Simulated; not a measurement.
# Band gap of GaP (P6_3mc) from density functionals to GW, part 2 of 2

What gap does each level of theory give for GaP (P6_3mc), and in what time?

Density functionals, hybrids and G0W0, plane waves, PAW. Known limits of the many-body steps: finite bands, screening cutoff and k mesh; no spin-orbit coupling in G0W0; d shells not analysed.

So far. Step 6 (PBE0 on the 6×6×2 mesh): Over mesh and listed points the gap is 2.832 eV, direct, at k = Γ. PBE0 against HSE06: 2.832 − 2.173 = +0.659 eV, with the same mesh, files and cutoff, and both edges at the same k points. Step 7 (G0W0@r2SCAN, 6×6×4 mesh, 519 empty bands, screening to …): Over 14 of 21 irreducible mesh points the G0W0 gap is 2.314 eV, direct, at k = Γ. The r2SCAN gap of this run on the mesh is 1.738 eV.

In doubt: masses and optical values from hybrid runs of this build are listed as unsure (steps 8, 9), which bears on the screening that GW takes from such a start.

**8. G0W0@HSE06, 6×6×4 mesh, 241 empty bands, screening to 120 eV, PAW set soft_1 files**

This step: G0W0 on HSE06, plane waves, PAW; PAW set soft_1.

The input, input.yaml:

```yaml
crystal:
  lattice:
    - [3.8417188846, 0.0, 0.0]
    - [-1.9208594423, 3.3270261483, 0.0]
    - [0.0, 0.0, 6.33293273]
  atoms:
    - { symbol: Ga, position: [0.66666667, 0.33333333, 0.50005449] }
    - { symbol: Ga, position: [0.33333333, 0.66666667, 5.449e-05] }
    - { symbol: P, position: [0.66666667, 0.33333333, 0.87394551] }
    - { symbol: P, position: [0.33333333, 0.66666667, 0.37394551] }
kpoints:
  mp_grid: { grid: [6, 6, 4] }
hamiltonian:
  xc: hse06
  pseudopotentials: { kind: paw, paw: { folder: soft_1 } }
scf:
  occupations: { method: fixed }
gw:
  n_empty_bands: 241
  ecut_chi: 120
  qp_bands: [v2, c2]
  qp_kpoints: band_edges
  screening: { model: contour_deformation }
```

On the command line:

```bash
$ dft run input.yaml --threads 3 --pin off --max-ram 92160MiB --backend cuda --events-out ev --progress --plain --runs-dir out --devices 1 --max-vram 13GiB
```

Numbers of over 12 decimals in the logs are rounded to 6 here.

The program printed:

```text
GPUs: using 1 of 1 available (devices: 1).
[...]
GPU FFT provider: cuFFT
GPU libraries: cuBLAS 13.8.2, cuFFT 12.4.0, cuSOLVER 12.3.4
Crystal: 4 atoms, lattice volume = 80.944 Å³
Basis set: ecut = 420 eV, 1581 PW (Γ)
Bands: 22, of which v1, the nominal top of the filled ones, is band 18 counted from 1 (17 counted from 0)
Symmetry: 12 space group operations
[...]
k-points: 21 of 144 (time reversal used)
[...]
1    19      9.1436    -8.9165    -3.8242   -12.8003  0.8064     9.2032     9.2032  root
     1    20     10.4162    -9.6584    -4.1411   -13.8766  0.7975    10.4933    10.4932  root
[...]
20    17      4.8561   -16.3235     1.6198   -14.4774  0.7814     4.6292     4.6298  root
    20    18      4.8561   -16.3235     1.6198   -14.4774  0.7814     4.6292     4.6298  root
    20    19     10.0400    -8.0624    -3.9374   -12.0244  0.8047    10.0646    10.0646  root
    20    20     10.0400    -8.0624    -3.9374   -12.0244  0.8047    10.0646    10.0646  root
[key lines of the parts left out:]
Free energy (F): -9081.183115 eV
Fermi energy:    6.753781 eV
```

Elapsed: 60 s, on 1 × NVIDIA H100 80GB HBM3 (shared by 6 runs) with 3 threads of AMD EPYC 7R13 (Zen 3), shared host; peak memory 1.8 GiB.

This step gave:

| Item | Value |
| --- | --- |
| bands summed | 259 |
| RPA ε∞ on this mesh (eigenvalues) | 7.584, 8.029, 8.029 |
| plane waves in the screening matrix | 245 |
| G0W0 gap over the corrected points | 2.415 eV |
| k of the valence top | 0, 0, 0 |
| k of the conduction bottom | 0, -0.5, 0 |
| starting gap on the mesh | 2.173 eV |
| Z at the valence top | 0.7909 |
| Z at the conduction bottom | 0.8113 |
| least direct G0W0 gap over the corrected points | 2.470 eV |

Over 14 of 21 irreducible mesh points the G0W0 gap is 2.415 eV, from k = Γ to k = (0.000, -0.500, 0.000). The HSE06 gap of this run on the mesh is 2.173 eV. Other states bound it: the two that bound the G0W0 gap lie 2.214 eV apart in HSE06, so state for state the correction is 2.415 − 2.214 = +0.201 eV, while gap against gap it is 2.415 − 2.173 = +0.242 eV. G0W0@HSE06 against G0W0@r2SCAN with 259 bands (a further run, in the table below): 2.415 − 2.270 = +0.145 eV. The runs also differ in plane-wave cutoff (500 eV and 420 eV), so how much of this comes from the start alone is not known.

**9. G0W0@PBE0, 6×6×4 mesh, 241 empty bands, screening to 120 eV, PAW set soft_1 files**

This step: G0W0 on PBE0, plane waves, PAW; PAW set soft_1.

input.yaml, as its differences from that of step 8:

```diff
@@ -13,3 +13,3 @@
 hamiltonian:
-  xc: hse06
+  xc: pbe0
   pseudopotentials: { kind: paw, paw: { folder: soft_1 } }
```

The program printed:

```text
GPUs: using 1 of 1 available (devices: 1).
[...]
GPU FFT provider: cuFFT
GPU libraries: cuBLAS 13.8.2, cuFFT 12.4.0, cuSOLVER 12.3.4
Crystal: 4 atoms, lattice volume = 80.944 Å³
Basis set: ecut = 420 eV, 1581 PW (Γ)
Bands: 22, of which v1, the nominal top of the filled ones, is band 18 counted from 1 (17 counted from 0)
Symmetry: 12 space group operations
[...]
k-points: 21 of 144 (time reversal used)
[...]
1    19      9.4618    -8.9088    -3.7476   -12.4880  0.8178     9.2936     9.2934  root
     1    20     10.7389    -9.6535    -4.0563   -13.5669  0.8096    10.5961    10.5959  root
[...]
20    17      4.4924   -16.3397     1.5344   -14.8449  0.7952     4.5320     4.5320  root
    20    18      4.4924   -16.3397     1.5344   -14.8449  0.7952     4.5320     4.5320  root
    20    19     10.3767    -8.0529    -3.8486   -11.6874  0.8164    10.1628    10.1624  root
    20    20     10.3767    -8.0529    -3.8486   -11.6874  0.8164    10.1628    10.1624  root
[key lines of the parts left out:]
Free energy (F): -9081.618006 eV
Fermi energy:    6.412009 eV
```

It took 63 s on 1 × NVIDIA H100 80GB HBM3 (shared by 6 runs) with 3 threads; peak memory 1.8 GiB.

Numbers from this step:

```yaml
bands_summed: 259
rpa_eps_infinity_on_this_mesh_eigenvalues: 6.757, 7.053, 7.053
plane_waves_in_the_screening_matrix: 245
g0w0_gap_over_the_corrected_points: 2.574 eV
k_of_the_valence_top: 0, 0, 0
k_of_the_conduction_bottom: 0, -0.5, 0
starting_gap_on_the_mesh: 2.832 eV
z_at_the_valence_top: 0.8036
z_at_the_conduction_bottom: 0.8226
least_direct_g0w0_gap_over_the_corrected_points: 2.631 eV
```

Over 14 of 21 irreducible mesh points the G0W0 gap is 2.574 eV, from k = Γ to k = (0.000, -0.500, 0.000). The PBE0 gap of this run on the mesh is 2.832 eV. Other states bound it: the two that bound the G0W0 gap lie 2.885 eV apart in PBE0, so state for state the correction is 2.574 − 2.885 = −0.311 eV, while gap against gap it is 2.574 − 2.832 = −0.258 eV. G0W0@PBE0 against G0W0@HSE06 with 259 bands: 2.574 − 2.415 = +0.159 eV, with the same mesh, files and cutoffs, and both edges at the same k points. The program's warnings for this run: coarse exchange mesh.

**10. All levels together**

Each gap is the least one over the points named; times are wall times on shared hosts, not benchmarks. A G0W0 time includes the run's own self-consistent start. Runs with listed points see these and the mesh alone, so an edge that moves elsewhere is missed. Rows marked * are further runs, not shown as steps, whose inputs differ from the G0W0 step on the same start in the columns given; solver thresholds can differ too.

```
       level     mesh       files, cutoff  bands summed, screening                            points  gap (eV)  valence top       conduction bottom  least direct gap (eV)   time
         LDA  12×12×4  soft_1 PAW, 420 eV                        -            mesh and listed points     1.197            Γ                       Γ                  1.197   13 s
      r2SCAN  12×12×4  soft_1 PAW, 500 eV                        -                     mesh and path     1.739            Γ                       Γ                  1.739  9.8 s
  r2SCAN+SOC  12×12×4  soft_1 PAW, 500 eV                        -            mesh and listed points     1.713            Γ                       Γ                  1.713   15 s
       HSE06    6×6×2  soft_1 PAW, 420 eV                        -            mesh and listed points     2.173            Γ                       Γ                  2.173   21 s
        PBE0    6×6×2  soft_1 PAW, 420 eV                        -            mesh and listed points     2.832            Γ                       Γ                  2.832   21 s
G0W0@r2SCAN*    6×6×4  soft_1 PAW, 500 eV               103, 60 eV  14 of 21 irreducible mesh points     2.153            Γ  (0.000, -0.500, 0.000)                  2.285   17 s
G0W0@r2SCAN*    6×6×4  soft_1 PAW, 500 eV              259, 120 eV  14 of 21 irreducible mesh points     2.270            Γ  (0.000, -0.500, 0.000)                  2.311   34 s
 G0W0@r2SCAN    6×6×4  soft_1 PAW, 500 eV              537, 200 eV  14 of 21 irreducible mesh points     2.314            Γ                       Γ                  2.314   44 s
G0W0@r2SCAN*    6×6×2  soft_1 PAW, 500 eV              259, 120 eV  11 of 14 irreducible mesh points     2.269            Γ  (0.000, -0.500, 0.000)                  2.308   22 s
  G0W0@HSE06    6×6×4  soft_1 PAW, 420 eV              259, 120 eV  14 of 21 irreducible mesh points     2.415            Γ  (0.000, -0.500, 0.000)                  2.470   60 s
   G0W0@PBE0    6×6×4  soft_1 PAW, 420 eV              259, 120 eV  14 of 21 irreducible mesh points     2.574            Γ  (0.000, -0.500, 0.000)                  2.631   63 s
```

**11. Results**

| Property | Result |
| --- | --- |
| LDA, over mesh and listed points | 1.197 eV |
| r2SCAN, over mesh and path | 1.739 eV |
| r2SCAN+SOC, over mesh and listed points | 1.713 eV |
| HSE06, over mesh and listed points | 2.173 eV |
| PBE0, over mesh and listed points | 2.832 eV |
| G0W0@r2SCAN (537 bands, 6×6×4), over 14 of 21 irreducible mesh points | 2.314 eV |
| G0W0@HSE06, over 14 of 21 irreducible mesh points | 2.415 eV |
| G0W0@PBE0, over 14 of 21 irreducible mesh points | 2.574 eV |
| known limits | finite bands, screening cutoff and k mesh; no spin-orbit coupling in G0W0; d shells not analysed |

What this shows: The rows run from 1.197 eV (LDA) to 2.832 eV (PBE0). They differ in mesh, plane-wave cutoff, bands and screening cutoff of G0W0 and the points over which the gap was sought as well as in level, so only pairs that share these are like for like. r2SCAN+SOC against r2SCAN: 1.713 − 1.739 = −0.026 eV, with the same mesh, set of files (read in its fully relativistic form for the spin-orbit run) and cutoff, and both edges at the same k points. The spin-orbit run sees mesh and listed points alone, so its gap is an upper bound: the coupling can move an edge off these points, the more so as this crystal has no centre of inversion, and the change over the zone, its sign included where it is small, is not known. PBE0 against HSE06: 2.832 − 2.173 = +0.659 eV, with the same mesh, files and cutoff, and both edges at the same k points. G0W0@PBE0 against G0W0@HSE06 with 259 bands: 2.574 − 2.415 = +0.159 eV, with the same mesh, files and cutoffs, and both edges at the same k points. G0W0@r2SCAN (537 bands, 6×6×4) moves the gap of its own start on the mesh by 2.314 − 1.738 = +0.576 eV, between the same two levels. Both edges that r2SCAN shows over mesh and path lie at k points where levels were corrected. Levels at other points were not corrected, so a lower G0W0 gap elsewhere in the zone is not ruled out. G0W0@HSE06 moves the gap of its own start on the mesh by 2.415 − 2.173 = +0.242 eV, with other states at the edges (they lie 2.214 eV apart at the start). Both edges that HSE06 shows over mesh and listed points lie at k points where levels were corrected. G0W0 has the conduction bottom at another k point than that. Levels at other points were not corrected, so a lower G0W0 gap elsewhere in the zone is not ruled out. G0W0@PBE0 moves the gap of its own start on the mesh by 2.574 − 2.832 = −0.258 eV, with other states at the edges (they lie 2.885 eV apart at the start). Both edges that PBE0 shows over mesh and listed points lie at k points where levels were corrected. G0W0 has the conduction bottom at another k point than that. Levels at other points were not corrected, so a lower G0W0 gap elsewhere in the zone is not ruled out. What spin-orbit coupling does to the G0W0 levels was not computed, so no sum with the G0W0 gap is formed. For G0W0@r2SCAN: from 103 bands and 60 eV to 537 bands and 200 eV the gap moves by 2.314 − 2.153 = +0.161 eV (rung by rung 2.153, 2.270, 2.314 eV); bands and screening cutoff rise together, so their parts are not told apart. The states that bound the gap change along the series, so no limit is drawn and it is not known. The other G0W0 rows are shown at one basis each (259 bands), so their distance from the limit is not known here. With the 6×6×2 mesh in place of the 6×6×4 mesh and all else as in the G0W0@r2SCAN row with 259 bands, the gap differs by 2.269 − 2.270 = −0.001 eV, and that of the start by 1.739 − 1.738 = +0.001 eV. For G0W0@PBE0: the program's warnings for this run: coarse exchange mesh. The G0W0 runs are scalar-relativistic. One-shot GW is known to converge slowly in bands for compounds with shallow d shells. The cell holds Ga; the filling of the d shell and its place against the gap were not analysed here. G0W0@r2SCAN runs of this series with other atomic data on the same mesh, not shown as steps, give 2.259 eV (hard PAW, 1300 eV, 267 bands, screening to 120 eV; the table's row with the same empty bands and screening cutoff has 2.270 eV); where bands and cutoffs differ too, the part of the files is not isolated.

[Paths, hosts, dates, memory and timing lines, banners, echoed tables and standing remarks are left out of the program output.]

[Logs are printed without paths, hosts, clocks, repeated set-up lines and the standing remarks that a program may print on its own settings, such as how far it seeks lower states.]

[Runs of the session that timed out or met a known fault of the program may be left out.]

[Cells called generated may have been cut or substituted from an entry of the Crystallography Open Database or the Materials Project.]

[Hosts, paths, dates, database ids (printed as entryN), source tags and the programs' standing remarks are cut or masked in the printed files.]

[Where an RPA ε∞ is given, it is that of the G0W0 mesh and is not shown converged in it. Names of k-points follow the symmetry that the program found, which can be lower than the space group named. Band edges on a path are those of the sampled points; other points can move an edge, and change direct to indirect where valleys lie close.]

[Hybrid gaps are those of their k-mesh and are not shown converged in it.]
